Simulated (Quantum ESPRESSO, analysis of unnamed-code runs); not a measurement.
# Vibrations at H_F in ScOF (P2_1/c) from displaced atoms (Quantum ESPRESSO)

Aim: the highest vibrational modes at H_F in ScOF (P2_1/c), charge 0, from forces under small displacements. Model: a cell of 48 host atoms with 1 F taken out and 1 H put in.

Calculated with Quantum ESPRESSO 7.5; Quantum ESPRESSO plane-wave DFT, PBEsol, GBRV 1.5 PBEsol potentials; relaxation and finite-displacement force constants of a defect supercell.

## Step 1: The structure

The cell holds 48 atoms: 16 Sc, 16 O, 15 F and 1 H. Cell: a = 9.449 Å, b = 8.408 Å, c = 9.449 Å, α = 109.8°, β = 114.3°, γ = 108.8°. It derives from ScOF. Nearest the centre at fractional (0.492, 0.801, 0.635): H34 at 0.03 Å, Sc11 at 2.13 Å, Sc14 at 2.18 Å, Sc1 at 2.27 Å, O21 at 2.56 Å, F44 at 2.57 Å, F47 at 2.71 Å, F46 at 2.72 Å.

The host's cell was relaxed beforehand at this level; the supercell's shortest repeat is 8.4 Å, and it is sampled at the zone centre.

## Step 2: Relaxation

Harmonic modes want a structure without forces; the start is slightly displaced and has no symmetry.

File pw.in:

```
&CONTROL
  calculation = 'relax'
  prefix = 'pwscf'
  outdir = './tmp'
  pseudo_dir = './pseudo'
  tprnfor = .true.
  disk_io = 'low'
  nstep = 90
  forc_conv_thr = 0.00047
  etot_conv_thr = 0.0001
/
&SYSTEM
  ibrav = 0
  nat = 48
  ntyp = 4
  ecutwfc = 45
  ecutrho = 360
  nbnd = 197
  occupations = 'smearing'
  smearing = 'fd'
  degauss = 0.00073499
  nosym = .true.
/
&ELECTRONS
  conv_thr = 5d-08
  electron_maxstep = 100
  mixing_beta = 0.5
/
&IONS
  ion_dynamics = 'bfgs'
/
ATOMIC_SPECIES
Sc    44.9559 sc_pbesol_v1.uspp.F.UPF
O     15.9990 o_pbesol_v1.2.uspp.F.UPF
F     18.9984 f_pbesol_v1.4.uspp.F.UPF
H      1.0080 h_pbesol_v1.4.uspp.F.UPF
CELL_PARAMETERS bohr
 -11.4336570409    9.6810298656    9.7154268436
   8.0403634309   -9.6810298656    9.6989618613
  11.4336570409    9.6810298656   -9.7154268436
ATOMIC_POSITIONS bohr
Sc     6.2334100531    4.5885693893    2.7711590870
Sc     4.5774988444   -5.1189925690   12.4667728871
Sc    -5.2113263090    4.5635811051   12.5209991437
Sc     4.5782586774    4.5765743347   12.4906974653
Sc     2.6694517912   -0.3308238349    2.0868350333
Sc    12.4041485983   -0.2619098621    1.9888570688
Sc     2.6610675857    9.3704883626    2.0219115938
Sc     0.9811649661   -0.3061303899   11.6879939846
Sc     3.4996370817    5.0927646546   -2.7922063115
Sc    13.2304471756    5.1196250705   -2.7503304810
Sc     3.4634667017   14.8773986549   -2.7749374447
Sc     1.7535276695    5.1717483652    6.9234841592
Sc     7.0857210782    9.9595855393   -2.0025247474
Sc     5.4258916509    0.2793867883    7.6646231851
Sc    -4.3388261710    9.9715577214    7.6729335664
Sc     5.3895957751    9.9143342837    7.6577893869
O      5.2951182437    7.1989007078    0.1412183518
O      3.5941136174   -2.4666667106    9.7989523083
O     -6.1821545029    7.1906299162    9.7912906708
O      3.5930756907    7.2053625307    9.8458391104
O      3.5622257492    2.3776929739    4.7818812671
O     13.3542959058    2.3812171273    4.7526765560
O      3.6067699867   12.0850508094    4.7300558028
O      1.9441644629    2.4162111878   14.4766723706
O      4.4778028588    2.4711896471   -0.1733601452
O     14.1757159312    2.4682227942   -0.1303490126
O      4.4906001072   12.1727899784   -0.0837245822
O      2.8198026012    2.4764967052    9.6204872192
O      6.0926183391    7.3363155533   -4.7753100544
O      4.4294446642   -2.3123858935    4.9316498161
O     -5.3017302470    7.3163343226    5.0237409506
O      4.4150456519    7.3301634009    4.9900295121
F     -1.6533135446    3.1110418783    6.4033521250
H      8.0938296732    3.1472819210    6.3305953470
F     -1.6786426815   12.8615863884    6.3933682152
F     -3.3803198973    3.1782190356   16.0836550461
F     10.5727973022    8.0621841754   -1.5672792085
F      8.8549979637   -1.6278941795    8.1330117296
F     -0.8970720340    7.9789955978    8.2138534756
F      8.8709444884    8.0040068853    8.1355273308
F     11.4076612606    6.4979936463   -6.3852463534
F      9.7268937450   -3.1461558398    3.2887436560
F     -0.0127562204    6.5307325605    3.3104674609
F      9.7139280017    6.5396109383    3.3172055939
F     -0.8490031065    1.6537895078    1.5681440623
F      8.9246936188    1.7152464042    1.5086549746
F     -0.8308768307   11.3612537636    1.5108631205
F     -2.4946774838    1.6755342930   11.2811165634
K_POINTS gamma
```

The run is started by

```sh
OMP_NUM_THREADS=1 mpirun -n 4 pw.x -in pw.in > pw.out
```

Output:

```text
[shortened: banners, details of potentials and solvers, and blank lines are left out]
     gamma-point specific algorithms are used
     one sub-group per band group will be used
     scalapack distributed-memory algorithm (size of sub-group:  2*  2 procs)
     bravais-lattice index     =            0
     lattice parameter (alat)  =      17.8561  a.u.
     unit-cell volume          =    3659.6261 (a.u.)^3
     number of atoms/cell      =           48
     number of atomic types    =            4
     number of electrons       =       378.00
     number of Kohn-Sham states=          197
     kinetic-energy cutoff     =      45.0000  Ry
     charge density cutoff     =     360.0000  Ry
     scf convergence threshold =      5.0E-08
     mixing beta               =       0.5000
     number of iterations used =            8  plain     mixing
     energy convergence thresh.=      1.0E-04
     force convergence thresh. =      4.7E-04
     Exchange-correlation= SLA  PW   PSX  PSC
                           (   1   4  10   8   0   0   0)
     nstep                     =           90
     crystal axes: (cart. coord. in units of alat)
               a(1) = (  -0.640322   0.542169   0.544096 )
               a(2) = (   0.450287  -0.542169   0.543174 )
               a(3) = (   0.640322   0.542169  -0.544096 )
     PseudoPot. # 1 for Sc read from file:
     sc_pbesol_v1.uspp.F.UPF
     Pseudo is Ultrasoft + core correction, Zval = 11.0
[...]
PseudoPot. # 2 for O  read from file:
     o_pbesol_v1.2.uspp.F.UPF
     Pseudo is Ultrasoft + core correction, Zval =  6.0
[...]
PseudoPot. # 3 for F  read from file:
     f_pbesol_v1.4.uspp.F.UPF
     Pseudo is Ultrasoft, Zval =  7.0
     PseudoPot. # 4 for H  read from file:
     h_pbesol_v1.4.uspp.F.UPF
     Pseudo is Ultrasoft, Zval =  1.0
     atomic species   valence    mass     pseudopotential
     Sc               11.00    44.95590     Sc( 1.00)
     O                 6.00    15.99900     O ( 1.00)
     F                 7.00    18.99840     F ( 1.00)
     H                 1.00     1.00800     H ( 1.00)
     No symmetry found
     site n.     atom                  positions (alat units)
         1        Sc     tau(   1) = (   0.3490913   0.2569749   0.1551940  )
         2        Sc     tau(   2) = (   0.2563549  -0.2866803   0.6981800  )
         3        Sc     tau(   3) = (  -0.2918513   0.2555754   0.7012168  )
         4        Sc     tau(   4) = (   0.2563974   0.2563031   0.6995198  )
[...]
number of k points=     1  Fermi-Dirac smearing, width (Ry)=  0.0007
                       cart. coord. in units 2pi/alat
        k(    1) = (   0.0000000   0.0000000   0.0000000), wk =   2.0000000
     Dense  grid:   210985 G-vectors     FFT dimensions: ( 108,  96, 108)
     Smooth grid:    74615 G-vectors     FFT dimensions: (  80,  72,  80)
     Check: negative core charge=   -0.000002
     starting charge     377.9639, renormalised to     378.0000
     Self-consistent Calculation
     iteration #  1     ecut=    45.00 Ry     beta= 0.50
     total energy              =   -2756.13260550 Ry
     estimated scf accuracy    <      12.44900225 Ry
     iteration #  2     ecut=    45.00 Ry     beta= 0.50
     total energy              =   -2759.33837515 Ry
     estimated scf accuracy    <       7.38580111 Ry
     iteration #  3     ecut=    45.00 Ry     beta= 0.50
     total energy              =   -2760.67204649 Ry
     estimated scf accuracy    <       0.15616820 Ry
[...]
c_bands:  2 eigenvalues not converged
[...]
[... 114 further cycles ...]
[...]
estimated scf accuracy    <       0.00000004 Ry
     iteration #  4     ecut=    45.00 Ry     beta= 0.50
     total energy              =   -2760.79166984 Ry
     estimated scf accuracy    <          6.1E-09 Ry
     iteration #  5     ecut=    45.00 Ry     beta= 0.50
     total energy              =   -2760.79166984 Ry
     estimated scf accuracy    <          7.7E-10 Ry
     iteration #  6     ecut=    45.00 Ry     beta= 0.50
     End of self-consistent calculation
          k = 0.0000 0.0000 0.0000 (  9308 PWs)   bands (ev):
   -39.6996 -39.6799 -39.6760 -39.6704 -39.6675 -39.6619 -39.6606 -39.6521
   -39.6490 -39.6455 -39.6443 -39.6411 -39.6368 -39.5571 -39.5561 -39.5471
   -18.9264 -18.8759 -18.8316 -18.8021 -18.7966 -18.7663 -18.7541 -18.7398
   -18.7358 -18.7222 -18.7099 -18.7063 -18.7055 -18.6991 -18.6508 -18.6062
[...]
the Fermi energy is     9.1155 ev
!    total energy              =   -2760.79166984 Ry
     estimated scf accuracy    <          8.1E-11 Ry
     smearing contrib. (-TS)   =       0.00000000 Ry
     internal energy E=F+TS    =   -2760.79166984 Ry
     The total energy is F=E-TS. E is the sum of the following terms:
     one-electron contribution =    -991.27453805 Ry
     hartree contribution      =     684.79382374 Ry
     xc contribution           =    -468.22153791 Ry
     ewald contribution        =   -1986.08941762 Ry
     convergence has been achieved in   6 iterations
     Forces acting on atoms (cartesian axes, Ry/au):
     atom    1 type  1   force =    -0.00008295    0.00004233    0.00002348
     atom    2 type  1   force =    -0.00023867    0.00013562    0.00023633
     atom    3 type  1   force =     0.00006564   -0.00026142   -0.00017052
     atom    4 type  1   force =     0.00015780    0.00018700   -0.00008218
[...]
Total force =     0.001988     Total SCF correction =     0.000029
     Energy error            =      7.4E-06 Ry
     Gradient error          =      4.7E-04 Ry/Bohr
     number of scf cycles    =  18
     number of bfgs steps    =  17
     energy             old  =   -2760.7916624467 Ry
     energy             new  =   -2760.7916698405 Ry
     CASE: energy            _new < energy            _old
     new trust radius        =       0.0040024773 bohr
     new conv_thr            =       0.0000000005 Ry
ATOMIC_POSITIONS (bohr)
Sc               6.2746080304        4.5696476426        2.8085385680
Sc               4.5525147681       -5.1084258665       12.5050735375
Sc              -5.1887993647        4.5749973024       12.5046722833
Sc               4.5596074135        4.5765484235       12.4989626970
[...]
Check: negative core charge=   -0.000002
     Self-consistent Calculation
     iteration #  1     ecut=    45.00 Ry     beta= 0.50
     total energy              =   -2760.79167671 Ry
     estimated scf accuracy    <       0.00000417 Ry
     iteration #  2     ecut=    45.00 Ry     beta= 0.50
     total energy              =   -2760.79167687 Ry
     estimated scf accuracy    <       0.00000056 Ry
     iteration #  3     ecut=    45.00 Ry     beta= 0.50
     total energy              =   -2760.79167695 Ry
     estimated scf accuracy    <       0.00000004 Ry
     iteration #  4     ecut=    45.00 Ry     beta= 0.50
     total energy              =   -2760.79167696 Ry
     estimated scf accuracy    <          7.2E-09 Ry
     iteration #  5     ecut=    45.00 Ry     beta= 0.50
     total energy              =   -2760.79167696 Ry
     estimated scf accuracy    <          7.0E-10 Ry
     iteration #  6     ecut=    45.00 Ry     beta= 0.50
     End of self-consistent calculation
          k = 0.0000 0.0000 0.0000 (  9308 PWs)   bands (ev):
   -39.6994 -39.6796 -39.6756 -39.6702 -39.6672 -39.6617 -39.6605 -39.6520
   -39.6491 -39.6454 -39.6441 -39.6411 -39.6369 -39.5572 -39.5561 -39.5467
   -18.9263 -18.8758 -18.8315 -18.8020 -18.7964 -18.7662 -18.7539 -18.7398
   -18.7356 -18.7222 -18.7098 -18.7060 -18.7052 -18.6989 -18.6506 -18.6061
[...]
the Fermi energy is     9.1157 ev
!    total energy              =   -2760.79167696 Ry
     estimated scf accuracy    <          8.5E-11 Ry
     smearing contrib. (-TS)   =       0.00000000 Ry
     internal energy E=F+TS    =   -2760.79167696 Ry
     The total energy is F=E-TS. E is the sum of the following terms:
     one-electron contribution =    -991.29016806 Ry
     hartree contribution      =     684.80271917 Ry
     xc contribution           =    -468.22189287 Ry
     ewald contribution        =   -1986.08233520 Ry
     convergence has been achieved in   6 iterations
     Forces acting on atoms (cartesian axes, Ry/au):
     atom    1 type  1   force =     0.00002425    0.00017673   -0.00005866
     atom    2 type  1   force =    -0.00013019    0.00021893    0.00014726
     atom    3 type  1   force =     0.00017372   -0.00026265   -0.00032596
     atom    4 type  1   force =     0.00014513    0.00023828   -0.00023879
[...]
Total force =     0.001929     Total SCF correction =     0.000033
     Energy error            =      7.1E-06 Ry
     Gradient error          =      3.6E-04 Ry/Bohr
     bfgs converged in  19 scf cycles and  18 bfgs steps
     (criteria: energy <  1.0E-04 Ry, force <  4.7E-04 Ry/Bohr)
     End of BFGS Geometry Optimization
     Final energy             =   -2760.7916769633 Ry
Begin final coordinates
ATOMIC_POSITIONS (bohr)
Sc               6.2746080304        4.5696476426        2.8085385680
Sc               4.5525147681       -5.1084258665       12.5050735375
Sc              -5.1887993647        4.5749973024       12.5046722833
Sc               4.5596074135        4.5765484235       12.4989626970
[...]
End final coordinates
   JOB DONE.
```

Run time: 5.5 min. Hardware: 4 MPI ranks of Arm Neoverse V2, shared host; peak memory 1.2 GiB; 22 min of CPU time.

Step by step:

```tsv
step	energy less that of the first step (eV)
0	0.0000
1	-0.1662
2	-0.2292
3	-0.2401
4	-0.2484
5	-0.2537
6	-0.2554
7	-0.2573
8	-0.2585
9	-0.2590
10	-0.2595
11	-0.2600
12	-0.2603
13	-0.2606
14	-0.2608
15	-0.2609
16	-0.2610
17	-0.2611
18	-0.2612
```

The atoms that moved most (Å):

```tsv
atom	dx	dy	dz	length
O21	0.060	0.005	-0.014	0.062
F37	-0.011	-0.040	0.028	0.050
Sc8	-0.017	0.025	0.038	0.048
H34	-0.033	0.033	0.005	0.047
Sc11	0.001	-0.042	-0.020	0.047
F45	0.025	0.027	-0.023	0.044
O30	0.003	-0.036	0.020	0.042
Sc6	-0.017	-0.005	0.035	0.039
```

First to last step the energy falls by 0.261 eV; the largest move, 0.06 Å, is that of O21.

## Step 3: Displaced atoms

Forces at +u and −u give one row of force constants by a central difference; the threshold is tighter, since small differences of forces are read.

4 atoms, the light atom and those nearest to it (Sc1, Sc11, Sc14 and H34) are moved by ±0.015 Å along x, y and z, one at a time: 24 runs. The first:

File pw.in:

```
&CONTROL
  calculation = 'scf'
  prefix = 'pwscf'
  outdir = './tmp'
  pseudo_dir = './pseudo'
  tprnfor = .true.
  disk_io = 'low'
/
&SYSTEM
  ibrav = 0
  nat = 48
  ntyp = 4
  ecutwfc = 45
  ecutrho = 360
  nbnd = 197
  occupations = 'smearing'
  smearing = 'fd'
  degauss = 0.00073499
  nosym = .true.
/
&ELECTRONS
  conv_thr = 1d-09
  electron_maxstep = 100
  mixing_beta = 0.5
  startingpot = 'file'
  startingwfc = 'file'
/
ATOMIC_SPECIES
Sc    44.9559 sc_pbesol_v1.uspp.F.UPF
O     15.9990 o_pbesol_v1.2.uspp.F.UPF
F     18.9984 f_pbesol_v1.4.uspp.F.UPF
H      1.0080 h_pbesol_v1.4.uspp.F.UPF
CELL_PARAMETERS bohr
 -11.4336570409    9.6810298656    9.7154268436
   8.0403634309   -9.6810298656    9.6989618613
  11.4336570409    9.6810298656   -9.7154268436
ATOMIC_POSITIONS bohr
Sc     6.3029539223    4.5696476426    2.8085385680
Sc     4.5525147680   -5.1084258665   12.5050735376
[... 8 atom lines left out ...]
Sc     3.4655126061   14.7970856771   -2.8119295792
[... 2 atom lines left out ...]
Sc     5.4145399024    0.2840557098    7.6365469522
[... 6 atom lines left out ...]
O      3.6759686900    2.3872084680    4.7547210383
[... 12 atom lines left out ...]
H      8.0322554362    3.2105407870    6.3392967931
[... 9 atom lines left out ...]
F      9.7185808256    6.5057903937    3.3422498955
[... 3 atom lines left out ...]
F     -2.5225010727    1.6896112351   11.2312854875
K_POINTS gamma
```

Output:

```text
[shortened: banners, details of potentials and solvers, and blank lines are left out]
[banner, memory and clock lines left out]
     gamma-point specific algorithms are used
     one sub-group per band group will be used
     bravais-lattice index     =            0
     lattice parameter (alat)  =      17.8561  a.u.
     unit-cell volume          =    3659.6261 (a.u.)^3
     number of atoms/cell      =           48
     number of atomic types    =            4
     number of electrons       =       378.00
     number of Kohn-Sham states=          197
     kinetic-energy cutoff     =      45.0000  Ry
     charge density cutoff     =     360.0000  Ry
     scf convergence threshold =      1.0E-09
     mixing beta               =       0.5000
     number of iterations used =            8  plain     mixing
     Exchange-correlation= SLA  PW   PSX  PSC
                           (   1   4  10   8   0   0   0)
     crystal axes: (cart. coord. in units of alat)
[...]
Check: negative core charge=   -0.000002
     The initial density is read from file :
     ./tmp/pwscf.save/charge-density
     Self-consistent Calculation
     iteration #  1     ecut=    45.00 Ry     beta= 0.50
     total energy              =   -2760.77582529 Ry
     estimated scf accuracy    <       0.06355042 Ry
     iteration #  2     ecut=    45.00 Ry     beta= 0.50
[...]
total energy              =   -2760.79153556 Ry
     estimated scf accuracy    <          1.2E-09 Ry
     iteration # 11     ecut=    45.00 Ry     beta= 0.50
[...]
k = 0.0000 0.0000 0.0000 (  9308 PWs)   bands (ev):
   -39.6968 -39.6727 -39.6718 -39.6680 -39.6658 -39.6599 -39.6586 -39.6493
[...]
the Fermi energy is     9.1190 ev
!    total energy              =   -2760.79153556 Ry
     estimated scf accuracy    <          1.7E-10 Ry
[...]
convergence has been achieved in  11 iterations
     Forces acting on atoms (cartesian axes, Ry/au):
     atom    1 type  1   force =    -0.01000648   -0.00018155    0.00003468
[...]
Total force =     0.011568     Total SCF correction =     0.000035
```

The job ended after 25 s (4 MPI ranks; peak memory 1.2 GiB; 98 s of CPU time).

Force on H34 when it is itself moved (eV/Å):

```tsv
move	Fx	Fy	Fz
−x	0.0631	0.0126	0.0045
+x	-0.0616	-0.0264	-0.0093
−y	0.0206	0.0367	-0.0109
+y	-0.0183	-0.0498	0.0060
−z	0.0083	-0.0152	0.0409
+z	-0.0055	0.0016	-0.0446
```

The 24 runs took 9.4 min together.

## Step 4: The modes

The force constants among the moved atoms are symmetrised, corrected on the diagonal by the sum over all atoms, weighted by the masses and diagonalised.

Frequencies (cm⁻¹): 266, 270, 293, 298, 304, 312, 321, 339, 347, 669, 941, 1160.

The highest, neighbours within 1.3 cm⁻¹ together:

```tsv
mode (cm⁻¹)	modes	mostly on	share
1160	1	H34	1.00
941	1	H34	1.00
669	1	H34	0.99
347	1	3 Sc atoms	1.00
339	1	3 Sc atoms	1.00
321	1	3 Sc atoms	1.00
312	1	2 Sc atoms	0.99
304	1	3 Sc atoms	0.99
```

With one mass changed (modes that lie mostly on that atom and can be followed):

```tsv
atom	new mass (u)	mode (cm⁻¹)	with the new mass (cm⁻¹)	old over new
H34	2.014	1160	822	1.412
H34	2.014	941	667	1.411
H34	2.014	669	478	1.400
```

## Step 5: Results

```json
{
  "atoms displaced": "4",
  "highest modes": "1160, 941, 669, 347 cm⁻¹",
  "highest mode lies on": "H34, share 1.00"
}
```

In words: The highest mode lies at 1160 cm⁻¹, with a share of 1.00 on H34. In the relaxed cell the nearest neighbours of H34 are Sc11 at 2.12 Å, Sc14 at 2.19 Å and Sc1 at 2.21 Å. Whether the electrons beyond those of H⁺ bind to the hydrogen or fill the cell's lowest conduction state wasn't tested here. A mass of 2.01 u on H34 moves the 1160 cm⁻¹ mode to 822 cm⁻¹, a ratio of 1.412 against 1.414 for the atom alone on a fixed wall. The host's spectrum isn't part of this session; modes inside it are discrete here only because the other atoms are held. The runs told in this session's steps took 15 min of wall time together, on 4 MPI ranks. Limits: harmonic modes at zero temperature, one cell at the zone centre, and PBEsol's own bond lengths, which move frequencies by a few per cent; hydrogen in a bridge or a short hydrogen bond is strongly anharmonic, and modes on the outer displaced atoms depend on the cut.

[Logs are printed without paths, hosts, clocks, repeated set-up lines and the standing remarks that a program may print on its own settings, such as how far it seeks lower states.]

[Hosts, paths, dates, database ids (printed as entryN), source tags and the programs' standing remarks are cut or masked in the printed files.]
